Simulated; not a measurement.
# Quasiparticle gap of LuVO4 (I4_1/a), part 2 of 2

How far does one-shot GW move the r2SCAN gap of LuVO4 (I4_1/a)?

r2SCAN, then G0W0 on it, plane waves, PAW. Known limits of the many-body steps: finite bands, screening cutoff and k mesh; no spin-orbit coupling in G0W0; no spin polarisation.

So far. Step 2 (The r2SCAN band structure): Over mesh and path the gap is 2.961 eV, direct, at k = Γ.

In doubt: one-shot GW on d or f shells is unsure (step 3), so the values of those runs are not to be relied on; masses and optical values from hybrid runs of this build are listed as unsure (in some of the runs), which bears on the screening that GW takes from such a start.

### Step 3. The quasiparticle correction

G0W0 replaces the xc potential by a self-energy built once from the orbitals of the start. Levels are corrected in the window of bands that the input names, at points of the mesh.

This step: G0W0 on r2SCAN, plane waves, PAW.

input.yaml reads:

```yaml
crystal:
  lattice:
    - [-2.4692367723, 2.4692367723, 5.4391946445]
    - [2.4692367723, -2.4692367723, 5.4391946445]
    - [2.4692367723, 2.4692367723, -5.4391946445]
  atoms:
    - { symbol: Lu, position: [0.5, 0.5, 0.0] }
    - { symbol: Lu, position: [0.25, 0.75, 0.5] }
    - { symbol: V, position: [0.0, 0.0, 0.0] }
    - { symbol: V, position: [0.75, 0.25, 0.5] }
    - { symbol: O, position: [0.9293179326, 0.8262512803, 0.591803214] }
    - { symbol: O, position: [0.5762512803, 0.4844480663, 0.3969333477] }
    - { symbol: O, position: [0.0875147186, 0.1793179326, 0.6030666523] }
    - { symbol: O, position: [0.2344480663, 0.3375147186, 0.408196786] }
    - { symbol: O, position: [0.5155519337, 0.9124852814, 0.091803214] }
    - { symbol: O, position: [0.6624852814, 0.0706820674, 0.8969333477] }
    - { symbol: O, position: [0.1737487197, 0.7655519337, 0.1030666523] }
    - { symbol: O, position: [0.8206820674, 0.4237487197, 0.908196786] }
kpoints:
  mp_grid: { grid: [4, 4, 4] }
hamiltonian:
  xc: r2scan
  pseudopotentials: { kind: paw, source: dft }
scf:
  occupations: { method: fixed }
gw:
  n_empty_bands: 2231
  ecut_chi: 380
  qp_bands: [v4, c4]
  qp_kpoints: band_edges
  screening: { model: contour_deformation }
```

Run with:

```sh
$ dft run input.yaml --threads 4 --pin off --max-ram 138240MiB --backend cuda --events-out ev --progress --plain --runs-dir out --devices 1 --max-vram 26GiB
```

Numbers of over 12 decimals in the logs are rounded to 6 here.

Log:

```text
GPUs: using 1 of 1 available (devices: 1).
[...]
GPU FFT provider: cuFFT
GPU libraries: cuBLAS 13.8.2, cuFFT 12.4.0, cuSOLVER 12.3.4
Crystal: 12 atoms, lattice volume = 132.654 Å³
Basis set: ecut = 1050 eV, 10193 PW (Γ), exchange–correlation on 320×320×320 points (64 copies of the dense FFT grid, shifted against one another)
Bands: 75, of which v1, the nominal top of the filled ones, is band 62 counted from 1 (61 counted from 0)
Symmetry: 8 space group operations
[...]
k-points: 14 of 64
[...]
GPU buffer pool allocated for 512000 grid points (all kernels)
[...]
SCF iter   1: F=—  HF=-39922.040786 eV  |F-HF|=—  |Δ(HF+E_count)|=         —  Δρ=1.24e-1  dr2=2.39e1  dr2_τ=4.10e0  ethr=3.10e-3  ⟨swp⟩=5.1  Hψ=4073  notcnv=0  defer=107
[...]
SCF iter  11: F=-39916.528833 eV  HF=-39916.528833 eV  |F-HF|=1.02e-9  |Δ(HF+E_count)|=   4.82e-9  Δρ=1.55e-6  dr2=2.41e-9  dr2_τ=1.49e-9  ethr=8.06e-11  ⟨swp⟩=14.4  Hψ=4683  notcnv=0
SCF 1 converged in 11 iterations: F = -39916.528833 eV  dr2 = 2.41e-9
[...]
NSCF: frozen V_eff on 14 k-points
the band table was solved once the SCF had ended and its energy, with any forces and stress, was formed, with the checks that follow a solve (4578 applications of the Hamiltonian). They found nothing against the state; the energy, forces and stress were not computed again (output.eigenvalues in the input reference)
[...]
G₀W₀ screening: q 1/14
[... further progress lines ...]
[...]
SCF converged after 11 iterations
Free energy (F): -39916.528833 eV
[...]
Internal energy: -39916.528833 eV  (E = F + TS)
E sigma→0 (E₀):  -39916.528833 eV
Fermi energy:    10.220503 eV
[...]
--- Band table (eV; the first three rows and the last of 14) ---
  k-point 0: bands = [... 58 lower, 9.4659, 9.8598, 10.2205, 10.2205, 13.1652, 13.6140, 13.8306, 13.9099, ... 9 higher]
  k-point 1: bands = [... 58 lower, 9.5587, 9.7423, 9.7595, 9.9875, 13.4044, 13.7583, 13.8365, 14.1344, ... 9 higher]
  k-point 2: bands = [... 58 lower, 9.6637, 9.6637, 9.7945, 9.7945, 13.4323, 13.4323, 14.1266, 14.1266, ... 9 higher]
  k-point 13: bands = [... 58 lower, 9.7397, 9.7397, 10.1338, 10.1338, 13.3261, 13.3261, 13.6977, 13.6977, ... 9 higher]
--- G₀W₀: contour deformation, 7 samples at zero and on the imaginary axis and 1 off it, 64 q-points, 2231 empty bands' worth ---
  eigenvalues of the whole cell's RPA ε∞ on this k-mesh (on a slab, of 1 + 4πα/V) = 4.2888, 4.7596, 4.7596; static W/v taken at q = 0 is 0.216192
  bands read: the sum over 2293 bands ends inside a degenerate multiplet in 3 slots, whose members it reads at an even weight; the widest, k=2: bands 2293 to 2294 (counted from 1) at 1/2 each
  gw.qp_kpoints: band_edges: 14 of 14 stored k-points solved, in 1 pass; an edge of the gap read off the rows below is read off those points alone
    ik  band        ε_KS         Σx   Σc(E_QP)       V_xc       Z   E_QP_lin       E_QP  E_QP is
     0    59      9.4659   -32.5503     4.8560   -26.8265  0.7342     8.5838     8.5982  root
     0    60      9.8598   -29.5682     4.3993   -24.3930  0.7395     9.0736     9.0839  root
     0    61     10.2205   -27.5012     4.1194   -22.6840  0.7363     9.5145     9.5227  root
     0    62     10.2205   -27.5012     4.1194   -22.6840  0.7363     9.5145     9.5227  root
     0    63     13.1652   -15.8816    -7.1014   -23.8246  0.7278    14.0190    14.0068  root
     0    64     13.6140   -16.4105    -6.8624   -24.1224  0.7279    14.4759    14.4635  root
     0    65     13.8306   -16.6515    -6.7115   -24.2126  0.7277    14.6926    14.6801  root
     0    66     13.9099   -17.0558    -6.6547   -24.5689  0.7165    14.7828    14.7683  root
     1    59      9.5587   -31.8465     4.9128   -26.0839  0.7325     8.6948     8.7090  root
     1    60      9.7423   -28.8940     4.2709   -23.8683  0.7364     8.9775     8.9876  root
     1    61      9.7595   -28.6475     4.2885   -23.6113  0.7374     9.0021     9.0120  root
     1    62      9.9875   -27.5418     4.1960   -22.6370  0.7349     9.2698     9.2787  root
     1    63     13.4044   -16.3117    -6.9062   -24.0686  0.7252    14.2680    14.2551  root
     1    64     13.7583   -16.9543    -6.5865   -24.3968  0.7208    14.6279    14.6143  root
     1    65     13.8365   -16.8281    -6.7183   -24.4060  0.7241    14.7090    14.6960  root
     1    66     14.1344   -17.3511    -6.6438   -24.8572  0.7186    15.0106    14.9965  root
     2    59      9.6637   -28.1388     4.2784   -23.1212  0.7329     8.9143     8.9245  root
     2    60      9.6637   -28.1388     4.2784   -23.1212  0.7329     8.9143     8.9245  root
     2    61      9.7945   -32.5905     4.8661   -26.8712  0.7368     8.9282     8.9413  root
     2    62      9.7945   -32.5905     4.8661   -26.8712  0.7368     8.9282     8.9413  root
     2    63     13.4323   -16.3125    -6.6392   -23.8023  0.7284    14.2952    14.2828  root
     2    64     13.4323   -16.3125    -6.6392   -23.8023  0.7284    14.2952    14.2828  root
     2    65     14.1266   -17.3278    -6.6191   -24.8162  0.7185    15.0100    14.9958  root
     2    66     14.1266   -17.3278    -6.6191   -24.8162  0.7185    15.0100    14.9958  root
     3    59      9.3930   -31.8788     4.8024   -26.2208  0.7345     8.5234     8.5375  root
     3    60      9.7187   -29.3366     4.4977   -24.0654  0.7344     8.9339     8.9452  root
     3    61      9.9897   -27.3748     4.1519   -22.5216  0.7340     9.2797     9.2885  root
     3    62     10.1043   -28.2415     4.1553   -23.3651  0.7389     9.3746     9.3832  root
     3    63     13.3703   -16.2706    -6.9832   -24.1003  0.7247    14.2296    14.2168  root
     3    64     13.6999   -16.6260    -6.7222   -24.1997  0.7263    14.5640    14.5514  root
     3    65     13.8432   -16.9790    -6.7039   -24.5415  0.7188    14.7159    14.7018  root
     3    66     13.9952   -17.1136    -6.6243   -24.5916  0.7226    14.8621    14.8489  root
     4    59      9.5455   -30.5671     4.7060   -25.0550  0.7314     8.7267     8.7394  root
     4    60      9.6621   -29.0573     4.3759   -23.9168  0.7349     8.8868     8.8976  root
     4    61      9.7940   -30.2143     4.5328   -24.8982  0.7354     8.9997     9.0108  root
     4    62      9.8489   -28.5017     4.2220   -23.5428  0.7364     9.1025     9.1121  root
     4    63     13.5200   -16.5312    -6.7107   -24.0971  0.7247    14.3883    14.3752  root
     4    64     13.6268   -16.7541    -6.7017   -24.3098  0.7220    14.4943    14.4808  root
     4    65     13.9473   -17.0127    -6.5848   -24.4571  0.7237    14.8199    14.8068  root
     4    66     14.0632   -17.1122    -6.5176   -24.4815  0.7233    14.9279    14.9148  root
[...]
12    63     13.4450   -16.2757    -6.8111   -23.9398  0.7262    14.3109    14.2980  root
    12    64     13.6355   -16.6762    -6.7587   -24.2824  0.7220    14.4963    14.4829  root
    12    65     13.7887   -16.5938    -6.6541   -24.0947  0.7282    14.6477    14.6354  root
    12    66     13.8779   -17.0318    -6.5641   -24.4504  0.7243    14.7451    14.7323  root
    13    59      9.7397   -30.1176     4.4736   -24.8566  0.7390     8.9416     8.9523  root
    13    60      9.7397   -30.1176     4.4736   -24.8566  0.7390     8.9416     8.9523  root
    13    61     10.1338   -26.9785     4.0185   -22.2740  0.7347     9.4397     9.4478  root
    13    62     10.1338   -26.9785     4.0185   -22.2740  0.7347     9.4397     9.4478  root
    13    63     13.3261   -15.9319    -6.8328   -23.5961  0.7311    14.1692    14.1575  root
    13    64     13.3261   -15.9319    -6.8328   -23.5961  0.7311    14.1692    14.1575  root
    13    65     13.6977   -16.6276    -6.7860   -24.2614  0.7256    14.5582    14.5454  root
    13    66     13.6977   -16.6276    -6.7860   -24.2614  0.7256    14.5582    14.5454  root
```

Elapsed: 9.5 min, on 1 × NVIDIA H100 80GB HBM3 (shared by 3 runs) with 4 threads of AMD EPYC 7R13 (Zen 3), shared host; peak memory 19 GiB.

Numbers from this step:

```
bands summed                                    : 2293
RPA ε∞ on this mesh (eigenvalues)               : 4.289, 4.760, 4.760
plane waves in the screening matrix             : 2217
q-points in the mesh                            : 64
G0W0 gap over the corrected points              : 4.484 eV
k of the valence top                            : 0, 0, 0
k of the conduction bottom                      : 0, 0, 0
starting gap on the mesh                        : 2.945 eV
Z at the valence top                            : 0.7363
Z at the conduction bottom                      : 0.7278
least direct G0W0 gap over the corrected points : 4.484 eV
```

Over all 14 irreducible mesh points the G0W0 gap is 4.484 eV, direct, at k = Γ. The r2SCAN gap of this run on the mesh is 2.945 eV. The two states that bound the G0W0 gap lie that far apart at the start, so the correction of the gap is 4.484 − 2.945 = +1.539 eV. The start of this run differs from the step before in mesh (6×6×6 and 4×4×4), files (soft_1 PAW and hard PAW) and plane-wave cutoff (500 eV and 1050 eV).

Labels follow the order of the start: v1 is the top filled band, c1 the lowest empty one; levels that stay degenerate share a row, the window can cut a multiplet, doubted levels are not marked in this list, bands outside the window were not corrected, and the list may be a part of the corrected levels. The levels before and after the correction (eV, zero at the valence-band top of each column):

|  | conduction bottom | valence top |
| --- | --- | --- |
| Kohn-Sham | 2.94 | 0.00 |
| G0W0 | 4.48 | 0.00 |

|  | level | occupation | energy (eV) |
| --- | --- | --- | --- |
| Kohn-Sham | Γ v4 | 2 | -0.755 |
| Kohn-Sham | Γ v3 | 2 | -0.361 |
| Kohn-Sham | Γ v2-v1 | 2 | 0.000 |
| Kohn-Sham | Γ c1 | 0 | 2.945 |
| Kohn-Sham | Γ c2 | 0 | 3.393 |
| Kohn-Sham | Γ c3 | 0 | 3.610 |
| Kohn-Sham | Γ c4 | 0 | 3.689 |
| G0W0 | Γ v4 | 2 | -0.924 |
| G0W0 | Γ v3 | 2 | -0.439 |
| G0W0 | Γ v2-v1 | 2 | 0.000 |
| G0W0 | Γ c1 | 0 | 4.484 |
| G0W0 | Γ c2 | 0 | 4.941 |
| G0W0 | Γ c3 | 0 | 5.157 |
| G0W0 | Γ c4 | 0 | 5.246 |

The parts of the quasiparticle energy for the two states that bound the G0W0 gap, in eV on the run's own scale (QP = start + Σx + Σc − Vxc, with Σc at the quasiparticle energy):

| edge | k | band | start | Σx | Σc | Vxc | Z | QP |
| --- | --- | --- | --- | --- | --- | --- | --- | --- |
| valence top | Γ | 61 | 10.220 | −27.501 | 4.119 | −22.684 | 0.736 | 9.523 |
| conduction bottom | Γ | 63 | 13.165 | −15.882 | −7.101 | −23.825 | 0.728 | 14.007 |

### Step 4. Spin-orbit coupling in r2SCAN

This run has two-component orbitals with spin-orbit coupling.

This step: DFT, r2SCAN with spin-orbit coupling, plane waves, PAW; PAW set soft_1.

Edit input.yaml of step 3 so:

```diff
@@ -19,13 +19,28 @@
 kpoints:
-  mp_grid: { grid: [4, 4, 4] }
+  mp_grid: { grid: [6, 6, 6] }
+  band_path:
+    path:
+      - [0.0, 0.0, 0.0]
+      - [0.0, 0.0, 0.5]
+      - [0.25, 0.25, 0.25]
+      - [0.0, 0.5, 0.0]
+      - [0.5, 0.5, -0.5]
+      - [0.30152242, 0.69847758, -0.30152242]
+      - [-0.30152242, 0.30152242, 0.30152242]
+      - [-0.10304485, 0.10304485, 0.5]
+    npoints: 1
 hamiltonian:
   xc: r2scan
-  pseudopotentials: { kind: paw, source: dft }
+  pseudopotentials: { kind: paw_fr, paw: { folder: soft_1 } }
 scf:
   occupations: { method: fixed }
-gw:
-  n_empty_bands: 2231
-  ecut_chi: 380
-  qp_bands: [v4, c4]
-  qp_kpoints: band_edges
-  screening: { model: contour_deformation }
+  n_extra_bands: 16
+magnetization:
+  noncollinear: true
+  spin_orbit: true
+output:
+  eigenvalues: true
+  write_density: true
+  write_potential: true
+  elf: true
+  volumetric_format: npy
```

Log:

```text
[...]
GPUs: using 1 of 1 available (devices: 1).
[...]
non-collinear run that drives no moment, with spin-orbit: no starting moment large enough to seed its density (crystal.atoms[].spin), no starting occupations that ask for one, no magnetisation constraint and no magnetic field, so the semilocal B_xc is pinned to zero
[...]
GPU FFT provider: cuFFT
GPU libraries: cuBLAS 13.8.2, cuFFT 12.4.0, cuSOLVER 12.3.4
Crystal: 12 atoms, lattice volume = 132.654 Å³
Basis set: ecut = 500 eV, 3339 PW (Γ), exchange–correlation on 192×192×192 points (64 copies of the dense FFT grid, shifted against one another)
Bands: 140, of which v1, the nominal top of the filled ones, is band 124 counted from 1 (123 counted from 0)
Symmetry: 8 space group operations + 8 with time reversal
[...]
k-points: 36 of 216
Projection manifold: j_resolved (fully-relativistic pseudo-atomic orbitals)
[...]
GPU buffer pool allocated for 110592 grid points (all kernels)
[...]
SCF iter   1: F=—  HF=-39842.813078 eV  |F-HF|=—  |Δ(HF+E_count)|=         —  Δρ=1.17e-1  dr2=2.32e1  dr2_τ=3.52e-1  dr2_m=0.00e0 (ungated)  ethr=3.10e-3  |M|=0.00e0 ∫|m|=0.00e0 μB  |m|>n=0.0e0 m-floor=0.0e0 τ_xc=0.0e0  β_m=0.30  ⟨swp⟩=5.0  Hψ=11854  notcnv=0  defer=314
[...]
spin=Noncollinear: Resta preconditioning applied to the charge; magnetization (m_x, m_y, m_z) channels mix plain (no charge-response kernel on spin).
[...]
SCF 1 converged in 12 iterations: F = -39837.454280 eV  dr2 = 6.98e-9
[...]
SCF converged after 12 iterations
Magnetization: |M| = 0.0000 μB,  M = (+0.0000, +0.0000, +0.0000) μB
Absolute magnetization: 0.0000 μB (∫|m|)
  site 0: m = (+0.0000, +0.0000, +0.0000) μB, |m| = 0.0000 μB  (R = 0.94 Å)
  site 1: m = (+0.0000, +0.0000, +0.0000) μB, |m| = 0.0000 μB  (R = 0.94 Å)
  site 2: m = (+0.0000, +0.0000, +0.0000) μB, |m| = 0.0000 μB  (R = 0.71 Å)
  site 3: m = (+0.0000, +0.0000, +0.0000) μB, |m| = 0.0000 μB  (R = 0.71 Å)
  site 4: m = (+0.0000, +0.0000, +0.0000) μB, |m| = 0.0000 μB  (R = 0.71 Å)
  site 5: m = (+0.0000, +0.0000, +0.0000) μB, |m| = 0.0000 μB  (R = 0.71 Å)
  site 6: m = (+0.0000, +0.0000, +0.0000) μB, |m| = 0.0000 μB  (R = 0.71 Å)
  site 7: m = (+0.0000, +0.0000, +0.0000) μB, |m| = 0.0000 μB  (R = 0.71 Å)
  site 8: m = (+0.0000, +0.0000, +0.0000) μB, |m| = 0.0000 μB  (R = 0.71 Å)
  site 9: m = (+0.0000, +0.0000, +0.0000) μB, |m| = 0.0000 μB  (R = 0.71 Å)
  site 10: m = (+0.0000, +0.0000, +0.0000) μB, |m| = 0.0000 μB  (R = 0.71 Å)
  site 11: m = (+0.0000, +0.0000, +0.0000) μB, |m| = 0.0000 μB  (R = 0.71 Å)
Free energy (F): -39837.454280 eV
[...]
Internal energy: -39837.454280 eV  (E = F + TS)
E sigma→0 (E₀):  -39837.454280 eV
Fermi energy:    10.226972 eV
[...]
--- Band table (eV; the first three rows and the last of 36) ---
  k-point 0: bands = [... 120 lower, 10.2101, 10.2101, 10.2270, 10.2270, 13.1659, 13.1659, 13.6136, 13.6136, ... 12 higher]
  k-point 1: bands = [... 120 lower, 9.9640, 9.9640, 10.0927, 10.0927, 13.3141, 13.3141, 13.7202, 13.7202, ... 12 higher]
  k-point 2: bands = [... 120 lower, 9.8618, 9.8618, 9.9425, 9.9425, 13.4339, 13.4339, 13.6278, 13.6278, ... 12 higher]
  k-point 35: bands = [... 120 lower, 10.1272, 10.1272, 10.1272, 10.1272, 13.3255, 13.3255, 13.3255, 13.3255, ... 12 higher]
```

It took 22 s on 1 × NVIDIA H100 80GB HBM3 (shared by 3 runs) with 4 threads; peak memory 2 GiB; 27 s of CPU time.

This step gave:

| Item | Value |
| --- | --- |
| gap | 2.939 eV |
| valence top at | Γ |
| conduction bottom at | Γ |
| least direct gap | 2.939 eV |

Over mesh and listed points the gap is 2.939 eV, direct, at k = Γ. r2SCAN+SOC against r2SCAN: 2.939 − 2.961 = −0.022 eV, with the same mesh, set of files (read in its fully relativistic form for the spin-orbit run) and cutoff, and both edges at the same k points. The spin-orbit run sees mesh and listed points alone, so its gap is an upper bound: the coupling can move an edge off these points, and the change over the zone, its sign included where it is small, is not known.

### Step 5. Side by side

Each gap is the least one over the points named; times are wall times on shared hosts, not benchmarks. A G0W0 time includes the run's own self-consistent start. Runs with listed points see these and the mesh alone, so an edge that moves elsewhere is missed. Rows marked * are further runs, not shown as steps, whose inputs differ from the G0W0 step on the same start in the columns given; solver thresholds can differ too.

| level | mesh | files, cutoff | bands summed, screening | points | gap (eV) | valence top | conduction bottom | least direct gap (eV) | time |
| --- | --- | --- | --- | --- | --- | --- | --- | --- | --- |
| r2SCAN | 6×6×6 | soft_1 PAW, 500 eV | - | mesh and path | 2.961 | Γ | Γ | 2.961 | 16 s |
| r2SCAN+SOC | 6×6×6 | soft_1 PAW, 500 eV | - | mesh and listed points | 2.939 | Γ | Γ | 2.939 | 22 s |
| G0W0@r2SCAN* | 4×4×4 | hard PAW, 1050 eV | 409, 110 eV | all 14 irreducible mesh points | 4.529 | Γ | Γ | 4.529 | 1.8 min |
| G0W0@r2SCAN* | 4×4×4 | hard PAW, 1050 eV | 850, 190 eV | all 14 irreducible mesh points | 4.492 | Γ | Γ | 4.492 | 2.9 min |
| G0W0@r2SCAN* | 4×4×4 | hard PAW, 1050 eV | 1398, 270 eV | all 14 irreducible mesh points | 4.491 | Γ | Γ | 4.491 | 4.9 min |
| G0W0@r2SCAN | 4×4×4 | hard PAW, 1050 eV | 2293, 380 eV | all 14 irreducible mesh points | 4.484 | Γ | Γ | 4.484 | 9.5 min |
| G0W0@r2SCAN* | 6×6×6 | hard PAW, 1050 eV | 409, 110 eV | all 36 irreducible mesh points | 4.527 | Γ | Γ | 4.527 | 9.5 min |

### Step 6. What came out

```json
{
  "r2SCAN gap over mesh and path": "2.961 eV, direct, at k = Γ",
  "G0W0@r2SCAN gap over all 14 irreducible mesh points": "4.484 eV, direct, at k = Γ",
  "r2SCAN+SOC gap over mesh and listed points": "2.939 eV",
  "estimated limit in bands and cutoff, on this mesh": "4.473 eV",
  "GW settings": "4×4×4 mesh, 2231 empty bands, screening to 380 eV, hard PAW files",
  "known limits": "finite bands, screening cutoff and k mesh; no spin-orbit coupling in G0W0; no spin polarisation"
}
```

In words: Over all 14 irreducible mesh points the G0W0 gap is 4.484 eV, direct, at k = Γ. The r2SCAN gap of this run on the mesh is 2.945 eV. The two states that bound the G0W0 gap lie that far apart at the start, so the correction of the gap is 4.484 − 2.945 = +1.539 eV. The valence state moves by 9.523 − 10.220 = −0.697 eV and the conduction state by 14.007 − 13.165 = +0.842 eV, on the run's own scale; with 409 bands the edge states move by −0.146 and +1.438 eV, so the split between the edges depends on the bands and cutoff. Both edges that r2SCAN shows over mesh and path lie at k points where levels were corrected. Levels at other points were not corrected, so a lower G0W0 gap elsewhere in the zone is not ruled out. From 409 bands and 110 eV to 2293 bands and 380 eV the gap moves by 4.484 − 4.529 = −0.045 eV (rung by rung 4.529, 4.492, 4.491, 4.484 eV); bands and screening cutoff rise together, so their parts are not told apart. A line in one over the bands through the two highest rungs gives 4.484 + (4.484 − 4.491) × 1398 / (2293 − 1398) = 4.473 eV, and through the pair below 4.491 + (4.491 − 4.492) × 850 / (1398 − 850) = 4.489 eV. The two agree within 0.03 eV and the same two states bound the gap in each rung, so 4.473 eV is taken as an estimate of the limit on this mesh. With the 6×6×6 mesh in place of the 4×4×4 mesh and all else as in the G0W0@r2SCAN row with 409 bands, the gap differs by 4.527 − 4.529 = −0.002 eV, and that of the start by 2.945 − 2.945 = +0.000 eV. G0W0 on other starts in this series, not shown as steps and not all at these settings: 4.810 eV on HSE06 (4×4×4, hard PAW, 850 bands, 190 eV) and 5.074 eV on PBE0 (4×4×4, hard PAW, 850 bands, 190 eV). r2SCAN+SOC against r2SCAN: 2.939 − 2.961 = −0.022 eV, with the same mesh, set of files (read in its fully relativistic form for the spin-orbit run) and cutoff, and both edges at the same k points. The spin-orbit run sees mesh and listed points alone, so its gap is an upper bound: the coupling can move an edge off these points, and the change over the zone, its sign included where it is small, is not known. What spin-orbit coupling does to the G0W0 levels was not computed, so no sum with the G0W0 gap is formed. The G0W0 runs are scalar-relativistic. The runs have no spin polarisation, and the cell holds V; whether a magnetic state lies lower is not shown here. Where d states form a band edge, one-shot GW is known to depend on its start; the orbital character of the edges was not analysed here. The cell holds Lu; where the f levels lie against the gap was not analysed here. G0W0 is shown with one set of atomic data (hard PAW), so the error from the files is not known here.

[Paths, hosts, dates, memory and timing lines, banners, echoed tables and standing remarks are left out of the program output.]

[Logs are printed without paths, hosts, clocks, repeated set-up lines and the standing remarks that a program may print on its own settings, such as how far it seeks lower states.]

[Runs of the session that timed out or met a known fault of the program may be left out.]

[Cells called generated may have been cut or substituted from an entry of the Crystallography Open Database or the Materials Project.]

[Hosts, paths, dates, database ids (printed as entryN), source tags and the programs' standing remarks are cut or masked in the printed files.]

[Where an RPA ε∞ is given, it is that of the G0W0 mesh and is not shown converged in it. Names of k-points follow the symmetry that the program found, which can be lower than the space group named. Band edges on a path are those of the sampled points; other points can move an edge, and change direct to indirect where valleys lie close.]

[Hybrid gaps are those of their k-mesh and are not shown converged in it.]
